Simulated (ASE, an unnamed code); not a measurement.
**Convergence of a linear-scaling basis for Pnnm (COD entry) AlH3, size series (1152 atoms)**

Aim: test how closely localised support functions follow the reference on Pnnm (COD entry) AlH3, size series (1152 atoms), and at what cost. A setting counts as converged where the r.m.s. difference of forces stays under 1 % of the r.m.s. force.

Calculated with the unnamed code; Kohn-Sham DFT, PBE, PAW (set soft_2), plane waves.

**1. The starting structure**

The cell holds 1152 atoms: 288 Al and 864 H. Cell: a = 21.522 Å, b = 22.067 Å, c = 23.100 Å, α = 90.0°, β = 90.0°, γ = 90.0°. It derives from AlH3 (Pnnm, COD entry), repeated 4×3×4. Pnnm (COD entry) AlH3 (cell 5.381, 7.356, 5.775, 90, 90, 90), 4 x 3 x 4 conventional cells; ideal positions.

What the set-up can't give: Sampling is at Γ alone, for a cell whose shortest periodic width is 22 Å.

**2. Plane-wave single point**

This run is the reference for what follows, at a cutoff of 420 eV.

Input file input.yaml:

```yaml
crystal:
  lattice:
    - [21.5224, 0.0, 0.0]
    - [0.0, 22.0665, 0.0]
    - [0.0, 0.0, 23.1004]
  atoms:
    - { symbol: Al, position: [0.0, 0.0, 0.125] }
    - { symbol: Al, position: [0.125, 0.16667, 0.0] }
    - { symbol: Al, position: [0.19685, 0.02829, 0.0] }
    - { symbol: Al, position: [0.05315, 0.30505, 0.0] }
    - { symbol: Al, position: [0.17815, 0.19495, 0.125] }
    - { symbol: Al, position: [0.07185, 0.13838, 0.125] }
    - { symbol: H, position: [0.0, 0.16667, 0.125] }
    - { symbol: H, position: [0.125, 0.0, 0.0] }
    - { symbol: H, position: [0.19055, 0.0259, 0.0772] }
    - { symbol: H, position: [0.05945, 0.30743, 0.0772] }
    - { symbol: H, position: [0.18445, 0.19257, 0.0478] }
    - { symbol: H, position: [0.06555, 0.14077, 0.0478] }
    - { symbol: H, position: [0.05945, 0.30743, 0.1728] }
    - { symbol: H, position: [0.19055, 0.0259, 0.1728] }
    - { symbol: H, position: [0.06555, 0.14077, 0.2022] }
    - { symbol: H, position: [0.18445, 0.19257, 0.2022] }
    - { symbol: H, position: [0.0234, 0.0434, 0.0] }
    - { symbol: H, position: [0.2266, 0.28993, 0.0] }
    - { symbol: H, position: [0.1016, 0.21007, 0.125] }
    - { symbol: H, position: [0.1484, 0.12327, 0.125] }
    - { symbol: H, position: [0.15625, 0.0925, 0.0] }
    - { symbol: H, position: [0.09375, 0.24083, 0.0] }
    - { symbol: H, position: [0.21875, 0.25917, 0.125] }
    - { symbol: H, position: [0.03125, 0.07417, 0.125] }
    - { symbol: Al, position: [0.0, 0.0, 0.375] }
    - { symbol: Al, position: [0.125, 0.16667, 0.25] }
    - { symbol: Al, position: [0.19685, 0.02829, 0.25] }
    - { symbol: Al, position: [0.05315, 0.30505, 0.25] }
    - { symbol: Al, position: [0.17815, 0.19495, 0.375] }
    - { symbol: Al, position: [0.07185, 0.13838, 0.375] }
    - { symbol: H, position: [0.0, 0.16667, 0.375] }
    - { symbol: H, position: [0.125, 0.0, 0.25] }
    [... 1114 atom lines left out ...]
    - { symbol: H, position: [0.8516, 0.87673, 0.875] }
    - { symbol: H, position: [0.8984, 0.78993, 0.875] }
    - { symbol: H, position: [0.90625, 0.75917, 0.75] }
    - { symbol: H, position: [0.84375, 0.9075, 0.75] }
    - { symbol: H, position: [0.96875, 0.92583, 0.875] }
    - { symbol: H, position: [0.78125, 0.74083, 0.875] }
kpoints:
  mp_grid: { grid: [1, 1, 1] }
hamiltonian:
  xc: pbe
scf:
  occupations: { method: fixed }
output:
  forces: true
  stress: true
  populations: true
  dos:
    method: { smearing: { sigma: 0.1 } }
    de: 0.1
    projected: { site_lists: { Al: [Al], H: [H] } }
  eigenvalues: true
```

Run with:

```bash
$ dft run input.yaml --threads 32 --pin off --max-ram 143360MiB --backend cuda --events-out ev --progress --plain --runs-dir out
```

Numbers of over 12 decimals in the logs are rounded to 6 here.

The program printed:

```text
Warning: the atoms were moved onto the symmetric positions of the space group found under crystal.symmetry.tolerance 1.0e-5 (fractional; no operation is sought that the atoms, as they stand in a round, miss by more than twice it, and no atom is moved by as much as it), and the run uses the moved positions. [...]
Engine: dft, aarch64-unknown-linux-gnu
Pseudopotentials: kind: paw
Pseudopotential: Al, paw, valence charge 3, recommended cutoff 420 eV (normal), Al.paw
Pseudopotential: H, paw, valence charge 1, recommended cutoff 420 eV (normal), H.paw
[...]
Crystal: 1152 atoms, lattice volume = 10970.935 Å³
Basis set: ecut = 420 eV, 214507 PW (Γ), exchange–correlation on 288×300×320 points (8 copies of the dense FFT grid, shifted against one another)
Bands: 2016, of which v1, the nominal top of the filled ones, is band 864 counted from 1 (863 counted from 0)
Symmetry: 384 space group operations
Space group: Pnnm (ITA 58), of the structure as read, at distance tolerance 2.2e-4 Å
k-points: 1
[... 5 lines on functional and potentials left out ...]
Initial density: superposition of atomic densities (neutral atoms: chi_scale 0, normalization atom), corrected by the library's trained network
Initial wavefunctions: pseudopotential atomic-orbital guess
[...]
Functional: x = pbe(κ = 0.804, μ = 0.219515), c = pbe(β = 0.066725)
SCF iter   1: F=—  HF=-168471.817321 eV  |F-HF|=—  |Δ(HF+E_count)|=         —  Δρ=3.94e-3  dr2=2.88e0  ethr=1.77e-3  ⟨swp⟩=4.0  Hψ=7179  notcnv=0  defer=1144
preconditioner: auto → Resta (q_TF=auto, 2.005 Å⁻¹)  ε∞=2.8  [insulator: Δε(μ)=3.087 eV  Ē_g=11.076 eV  n_scr=1468 (ndim 8)  ℏωp=14.7 eV  f_vac=0.000  ε∞_Penn≈2.8]
SCF iter   2: F=—  HF=-168471.015589 eV  |F-HF|=—  |Δ(HF+E_count)|=   8.02e-1  Δρ=1.61e-3  dr2=4.93e-1  ethr=1.67e-4  ⟨swp⟩=2.0  Hψ=2321  notcnv=0  defer=1150
SCF iter   3: F=—  HF=-168470.917082 eV  |F-HF|=—  |Δ(HF+E_count)|=   9.85e-2  Δρ=4.28e-4  dr2=1.74e-2  ethr=2.85e-5  ⟨swp⟩=2.0  Hψ=1534  notcnv=0  defer=1150
SCF iter   4: F=—  HF=-168470.926411 eV  |F-HF|=—  |Δ(HF+E_count)|=   9.33e-3  Δρ=6.34e-5  dr2=5.67e-4  ethr=1.01e-6  ⟨swp⟩=2.0  Hψ=1741  notcnv=0  defer=1149
SCF iter   5: F=—  HF=-168470.927919 eV  |F-HF|=—  |Δ(HF+E_count)|=   1.51e-3  Δρ=1.36e-5  dr2=3.30e-5  ethr=3.28e-8  ⟨swp⟩=2.0  Hψ=1727  notcnv=0  defer=1141
SCF iter   6: F=—  HF=-168470.933070 eV  |F-HF|=—  |Δ(HF+E_count)|=   5.15e-3  Δρ=8.58e-6  dr2=7.49e-6  ethr=1.91e-9  ⟨swp⟩=2.0  Hψ=1739  notcnv=0  defer=1141
SCF iter   7: F=—  HF=-168470.933072 eV  |F-HF|=—  |Δ(HF+E_count)|=   1.83e-6  Δρ=1.52e-6  dr2=2.79e-7  ethr=4.33e-10  ⟨swp⟩=2.0  Hψ=1719  notcnv=0  defer=1141
SCF iter   8: F=-168470.933072 eV  HF=-168470.933072 eV  |F-HF|=5.94e-9  |Δ(HF+E_count)|=   4.02e-7  Δρ=3.43e-7  dr2=1.08e-8  ethr=5.79e-12  ⟨swp⟩=20.0  Hψ=22039  notcnv=0
SCF 1 converged in 8 iterations: F = -168470.933072 eV  dr2 = 1.08e-8
  greatest PAW one-centre occupation: 0.391 electrons in one spin orbital (limit 2), on the Al atom at site 1132 (counted from 0), in its partial waves of l = 0
SCF converged after 8 iterations
Free energy (F): -168470.933072 eV
Harris-Foulkes:  -168470.933072 eV  (|F-HF|=5.94e-9)
Internal energy: -168470.933072 eV  (E = F + TS)
E sigma→0 (E₀):  -168470.933072 eV
Fermi energy:    0.769641 eV
--- Per-component energies (eV) ---
  E_band       = -4857.926619
  E_kinetic    = 18994.913272
  E_local      = -17872.171265  (includes V_loc(G=0)·N_el)
  E_nonlocal   = 4065.525043
  E_hartree    = 5046.787473
  E_xc         = -19332.956077
  E_vxc        = -18524.562701  (∫ρ·V_xc dr)
  E_paw        = -135044.816935  (= ΣΔE_a)
  E_vpaw       = -1614.100738  (= ΣTr[D̂ρ^β])
  E_aug_tail   = -1.104664  (compensation charges beyond the density's cutoff)
  E_ewald      = -24327.109919
  E_smearing   = -0.000000  (= −TS)
  E_closure    = -0.000000  (closes the sum)
  Σ components = -168470.933072   (vs F -168470.933072, Δ=0.00e0)
--- Forces (eV/Å), atoms counted from 1 ---
[... 1152 lines of forces left out ...]
  max |Σ_I F_I| component: 1.58e-13 eV/Å
--- Stress (GPa, compression-positive) ---
       -1.112114       0.000000      -0.000000
        0.000000       4.154940      -0.000000
        0.000000      -0.000000      -2.482769
  P = ⅓ Tr σ = 0.1867 GPa (1.867 kbar)
--- Band table (eV) ---
[... left out ...]
--- Löwdin populations: 1152 sites ---
  site symbol       q [e]
[... 1152 lines, one an atom, left out ...]
  spilling = 0.012067 (of n_electrons = 1728.000000)
```

Elapsed: 11 s, on 1 × NVIDIA GB200 with 32 threads of Arm Neoverse V2, shared host; peak memory 4.8 GiB; 44 s of CPU time.

The column dr2 measures how far the density is from self-consistency, as an energy; F and HF (Harris–Foulkes) agree once it is small.

That memory is the host's. Forces of this run were stored rounded, and per-atom blocks of the log weren't kept.

The program notes that positions were snapped to a detected symmetry.

The run gave:

* free energy: -168470.9331 eV
* free energy per atom: -146.2421 eV/atom
* SCF cycles: 8
* pressure: 0.1867 GPa
* r.m.s. force component: 0.3615 eV/Å
* longest force: 0.7542 eV/Å
* Fermi energy: 0.7696 eV
* gap (highest filled to lowest empty level): 3.037 eV
* spilling of the projection: 0.01207

The r.m.s. force component of 0.36 eV/Å sets the scale for the differences below.

**3. Support functions medium**

With localised support functions most steps grow linearly with size, though the diagonalisation grows faster unless the density matrix is cut; this run measures error and cost at this size. The level medium gives here a grid of 96×96×108 points and a radius of 3.37 Å.

This step: Kohn-Sham DFT, PBE, PAW (set soft_2), localised support functions (medium) (unnamed code).

input.yaml, the sections that differ from step 2:

```yaml
scf:
  occupations: { method: fixed }
  eigensolver: { kind: { support_functions: { accuracy: medium } } }
  max_iter: 150
output:
  forces: true
  eigenvalues: true
# crystal, kpoints, hamiltonian: as in step 2
```

The program printed:

```text
Warning: scf.eigensolver.kind.support_functions: disabling space-group detection — the functions' gradient is summed over unrotated k-points, so no spatial operation reduces the k-mesh or symmetrises the density; time reversal is kept, so that k and −k are solved as one point where they differ and the mesh holds both, and exact exchange and, on two spinor components, a DFT+U term hold to it where the run has them: [...]
settings of this run that can trade accuracy for cost: scf.eigensolver.kind.support_functions [...]
[...]
device memory: the entry about to start is reckoned to put 9.6 GiB on a device that reports 182.5 GiB free
GPU FFT provider: cuFFT
GPU libraries: cuBLAS 13.8.1, cuFFT 12.4.0, cuSOLVER 12.3.2
GPU matrix products: emulated (plane waves: as basis.precision tells), large ones in fixed point in workspaces of 1.00 GiB
Crystal: 1152 atoms, lattice volume = 10970.935 Å³
Basis set: ecut = 420 eV, 214507 PW (Γ), exchange–correlation on 288×300×320 points (8 copies of the dense FFT grid, shifted against one another)
Bands: 1037, of which v1, the nominal top of the filled ones, is band 864 counted from 1 (863 counted from 0)
Symmetry: 1 space group operations
k-points: 1
[...]
GPU buffer pool allocated for 3456000 grid points (all kernels)
Eigensolver: Support functions (medium, 96×96×108 points, laid for a spacing of at most 0.237286 Å, radius 3.370296 Å, 2 species' potentials softened for the grid, 2 wholly corrected for its errors in the mean over positions, 2 with the egg-box correction, energy correction by stochastic trace)
[...]
SCF iter   1: F=—  HF=-168400.598192 eV  |F-HF|=—  |Δ(HF+E_count)|=         —  Δρ=9.06e-2  dr2=7.34e2  ethr=1.00e-1
[...]
SCF iter  11: F=-168472.840475 eV  HF=-168472.840474 eV  |F-HF|=3.60e-7  |Δ(HF+E_count)|=   2.11e-2  Δρ=1.63e-6  dr2=3.65e-7  ethr=6.77e-11
SCF 1 converged in 11 iterations: F = -168473.021886 eV  dr2 = 3.65e-7
[...]
SCF converged after 11 iterations
Stability not checked: this state was not tested for a lower state beside it, because the mixer in use, unlike msr1, does not test its closes by its own steps (another_mixer; see scf.mixing.algorithm and scf.lower_state_search)
Free energy (F): -168473.021886 eV
[...]
Internal energy: -168473.021886 eV  (E = F + TS)
E sigma→0 (E₀):  -168473.021886 eV
Fermi energy:    0.769168 eV
[...]
--- Forces (eV/Å), atoms counted from 1 ---
[... 1152 lines of forces left out ...]
  max |Σ_I F_I| component: 1.11e-2 eV/Å
--- Band table (eV) ---
[... left out ...]
```

Wall time 6 s (1 × NVIDIA GB200 with 32 threads); peak memory 2.6 GiB; 20 s of CPU time.

That memory is the host's; the program planned up to 9.6 GiB on the GPU.

The program notes that the band table was not solved further than the SCF left it and it switched symmetry off.

Keys that differ from the reference: support_functions.accuracy = "medium" and scf.max_iter = 150.

Forces differ from the reference by 0.73 meV/Å r.m.s., 0.20 % of their size, well within a tolerance of 1 %; the energy by -1.8 meV/atom. The two runs also began from different starting densities, which bears on cycles and time.

**4. Truncated density matrix**

Cutting the density matrix at a range is meant to remove the step that grows fastest with size; it needs a cell with a gap.

This step: Kohn-Sham DFT, PBE, PAW (set soft_2), localised support functions (medium), truncated density matrix (unnamed code).

input.yaml, the sections that differ from step 3:

```yaml
scf:
  occupations: { method: fixed }
  eigensolver:
    kind:
      support_functions: { accuracy: medium, density_matrix: { truncated: {} } }
  max_iter: 150
output:
  forces: true
# crystal, kpoints, hamiltonian: as in step 3
```

The program printed:

```text
[...]
GPU FFT provider: cuFFT
GPU libraries: cuBLAS 13.8.1, cuFFT 12.4.0, cuSOLVER 12.3.2
[...]
Crystal: 1152 atoms, lattice volume = 10970.935 Å³
Basis set: ecut = 420 eV, 214507 PW (Γ), exchange–correlation on 288×300×320 points (8 copies of the dense FFT grid, shifted against one another)
Bands: 898, of which v1, the nominal top of the filled ones, is band 864 counted from 1 (863 counted from 0)
Symmetry: 1 space group operations
k-points: 1
[...]
GPU buffer pool allocated for 3456000 grid points (all kernels)
[...]
SCF iter   1: F=—  HF=-168400.913735 eV  |F-HF|=—  |Δ(HF+E_count)|=         —  Δρ=9.06e-2  dr2=7.35e2  ethr=1.00e-1
[...]
SCF iter  10: F=-168472.805843 eV  HF=-168472.805842 eV  |F-HF|=7.29e-7  |Δ(HF+E_count)|=   9.37e-5  Δρ=3.23e-6  dr2=1.74e-6  ethr=5.96e-10
WARN: states of the grid below an occupied one that the support functions miss were sought only among those that the levels near the highest filled one couple to: one that couples little to each, as a local one in a large cell, is not found (with such a state the run ended in a higher one, [...]
SCF 1 converged in 10 iterations: F = -168473.021210 eV  dr2 = 1.74e-6
[...]
SCF converged after 10 iterations
[...]
Free energy (F): -168473.021210 eV
[...]
Internal energy: -168473.021210 eV  (E = F + TS)
E sigma→0 (E₀):  -168473.021210 eV
Fermi energy:    0.769312 eV
[...]
--- Forces (eV/Å), atoms counted from 1 ---
[... 1152 lines of forces left out ...]
  max |Σ_I F_I| component: 1.66e-2 eV/Å
```

Wall time 5.5 s (1 × NVIDIA GB200 with 32 threads); peak memory 2.6 GiB; 20 s of CPU time.

That memory is the host's; the program planned up to 11.2 GiB on the GPU.

The program notes that the search for missed states was only partial.

Keys that differ from the reference: support_functions.accuracy = "medium", support_functions.density_matrix.truncated = {} and scf.max_iter = 150.

Forces differ from the reference by 0.76 meV/Å r.m.s., 0.21 % of their size, well within a tolerance of 1 %; the energy by -1.8 meV/atom. The two runs also began from different starting densities, which bears on cycles and time.

**5. What each setting buys**

Each row is set against the plane-wave reference (Kohn-Sham DFT, PBE, PAW (set soft_2), plane waves; r.m.s. force component 0.362 eV/Å). Energies are set beside the reference only for runs with its functional, potentials and electron count. Times are for 1 × NVIDIA GB200 with 32 threads of Arm Neoverse V2, shared host. The reference's time includes the DOS and the stress, which some other runs skip.

```tsv
run	Δ force, r.m.s. (meV/Å)	share of r.m.s. force (%)	Δ energy (meV/atom)	Δ gap (eV)	cycles	time	host memory (GiB)
reference	-	-	-	-	8	11 s	4.8
support functions medium	0.732	0.202	-1.81	-1.0e-4	11	6 s	2.6
truncated density matrix	0.759	0.21	-1.81	-	10	5.5 s	2.6
```

**6. The reference in detail**

The comparisons rest on this run, so its electronic structure is set out here.

Length of the force by element:

```tsv
element	coordination	atoms	mean length of the force (eV/Å)	spread	least	most
Al	all	288	0.395	0.279	0	0.593
H	all	864	0.627	0.226	0	0.754
```

Löwdin charges by element (they lack the spilled electrons, 0.018 e an atom on average):

```tsv
element	coordination	atoms	mean charge (e)	spread	least	most
Al	all	288	0.700	0.0019	0.698	0.702
H	all	864	-0.209	0.0313	-0.265	-0.185
```

Density of states as counts of states in windows of 1 eV (from the Fermi level), total and some projections:

```tsv
from (eV)	to (eV)	total	H s	Al p	Al s
-10	-9	0.0	0.0	0.0	0.0
-9	-8	64.2	33.1	7.8	22.2
-8	-7	127.8	60.4	24.3	41.3
-7	-6	124.8	61.0	30.2	32.1
-6	-5	162.7	80.6	44.7	35.7
-5	-4	132.2	69.1	42.5	19.2
-4	-3	298.1	159.3	124.9	10.7
-3	-2	284.0	174.3	98.4	8.8
-2	-1	293.1	207.2	70.7	12.0
-1	0	234.7	194.2	31.8	5.0
0	1	6.4	6.0	0.2	0.1
1	2	0.0	0.0	0.0	0.0
2	3	0.8	0.1	0.2	0.5
3	4	151.2	18.7	42.0	82.3
4	5	204.3	25.0	77.0	66.6
```

With fixed occupations the program's Fermi level is the highest filled level; weight inside the gap is the broadening of levels at its edges.

Not all projections were asked for or kept, so they needn't add up to the total.

The levels nearest the highest filled one (over half full), pooled over k-points and spins:

```tsv
level less the highest filled one (eV)	occupation
-0.0976	2
-0.0976	2
-0.0976	2
-0.0976	2
0	2
0	2
3.04	0
3.04	0
3.07	0
3.07	0
3.21	0
3.21	0
```

Mean Löwdin charges: Al +0.70, H -0.21 e (they miss 1.2 % of the electrons, so they add up to more than the cell's charge). The largest share in the top eV of filled states is H s (84 % of the projected weight), and in the lowest eV of empty states Al s (57 % of the projected weight).

**7. Distances and neighbours**

Bonds and neighbours are counted at the geometry of the runs.

Density 1.31 g/cm³, 9.523 Å³ an atom.

Pair distribution functions g(r), in bins of 0.1 Å:

```tsv
r (Å)	total	H-H	H-Al	Al-Al
1.55	0.00	0.00	0.00	0.00
1.65	2.70	0.00	7.20	0.00
1.75	4.86	0.00	13.00	0.00
1.85	0.00	0.00	0.00	0.00
1.95	0.00	0.00	0.00	0.00
2.05	0.00	0.00	0.00	0.00
2.15	0.83	1.47	0.00	0.00
2.25	0.51	0.91	0.00	0.00
2.35	1.38	2.46	0.00	0.00
2.45	2.51	4.46	0.00	0.00
2.55	2.32	4.12	0.00	0.00
2.65	0.18	0.00	0.00	2.93
2.75	0.34	0.60	0.00	0.00
2.85	0.32	0.56	0.00	0.00
2.95	0.57	1.01	0.00	0.00
3.05	1.08	0.97	1.42	0.00
3.15	0.50	0.00	0.00	8.02
3.25	0.49	0.00	1.30	0.00
3.35	0.56	0.80	0.00	1.83
3.45	0.63	0.00	1.12	3.45
3.55	1.30	1.61	1.05	0.00
3.65	0.94	0.00	2.49	0.00
3.75	2.87	2.85	3.37	0.00
3.85	1.19	0.60	2.27	0.00
3.95	1.93	1.71	2.60	0.00
4.05	0.92	1.10	0.81	0.00
4.15	0.29	0.00	0.78	0.00
4.25	0.62	0.61	0.74	0.00
4.35	1.60	2.38	0.70	0.00
4.45	0.00	0.00	0.00	0.00
4.55	0.73	1.08	0.00	1.93
4.65	2.09	2.48	0.62	7.48
4.75	0.40	0.50	0.30	0.00
4.85	1.39	0.57	2.86	0.00
4.95	0.72	0.73	0.54	1.67
5.05	0.20	0.35	0.00	0.00
5.15	1.28	1.26	1.02	3.02
5.25	1.10	1.63	0.48	0.00
5.35	2.02	2.10	1.42	4.90
5.45	0.51	0.90	0.00	0.00
5.55	0.54	0.36	0.88	0.00
5.65	0.79	0.56	1.27	0.00
5.75	1.56	1.49	1.43	3.03
5.85	0.74	0.66	0.98	0.00
```

Bonds by pair of elements; cutoffs follow the first minimum of g(r), held within bounds set by covalent radii, and pairs that aren't listed don't count as bonded:

```tsv
pair A-B	cutoff (Å)	bonds	mean length (Å)	spread (Å)	shortest (Å)	B about A	A about B
H-Al	2.17	1728	1.74	0.053	1.67	2	6
```

How many atoms have how many bonded neighbours:

```tsv
element	mean	2	6
Al	6	0	288
H	2	864	0
```

For some of the pairs, g(r) has its first main peak near 1.73 Å (H-Al). With the cutoffs above, all Al atoms have 6 and all H atoms have 2 bonded neighbours.

A closer look about Al894, picked at random: 13 atoms, nearest first, numbered in the order of the input, with positions taken from that point.

```tsv
atom	x	y	z	distance (Å)	bonds
Al894	0.00	0.00	0.00	0.00	6
H912	-0.87	-1.42	0.00	1.66	2
H895	-1.55	0.62	0.00	1.67	2
H908	1.65	-0.33	0.00	1.68	2
H907	0.64	1.58	0.00	1.71	2
H900	-0.14	0.05	-1.78	1.79	2
H903	-0.14	0.05	1.78	1.79	2
Al893	2.29	1.25	0.00	2.61	6
Al890	1.14	0.62	-2.89	3.17	6
Al914	1.14	0.62	2.89	3.17	6
H899	2.42	1.20	-1.78	3.24	2
H904	2.42	1.20	1.78	3.24	2
Al605	-3.09	1.25	0.00	3.34	6
```

The column of bonds counts only the pairs H-Al within 2.17 Å; other neighbours, such as metal atoms beside each other in a compound, aren't counted, and periodic images can show an atom twice.

**8. Outcome**

| Item | Value |
| --- | --- |
| free energy per atom | -146.2421 eV/atom |
| density | 1.308 g/cm³ |
| pressure | 0.1867 GPa |
| r.m.s. force component | 0.3615 eV/Å |
| gap (highest filled to lowest empty level) | 3.037 eV |
| wall time of the 3 DFT runs | 23 s |

**Reading.** Against plane waves at 420 eV, the forces differ by 0.73 meV/Å (0.20 %) with support functions medium. Differences between support functions and plane waves include what basis error the plane-wave run still has.

Filled and empty levels are parted by 3.04 eV (at Γ alone); a semilocal functional tends to put such gaps too low. With the cutoffs above, all Al atoms have 6 and all H atoms have 2 bonded neighbours.

**Limits.** The geometry starts from published positions and isn't relaxed at this level: its force components are 0.36 eV/Å r.m.s. The stress is far from hydrostatic: its diagonal is -1.1, 4.2, -2.5 GPa, compression counted positive.

[Logs are printed without paths, hosts, clocks, repeated set-up lines and the standing remarks that a program may print on its own settings, such as how far it seeks lower states.]

[Hosts, paths, dates, database ids (printed as entryN), source tags and the programs' standing remarks are cut or masked in the printed files.]
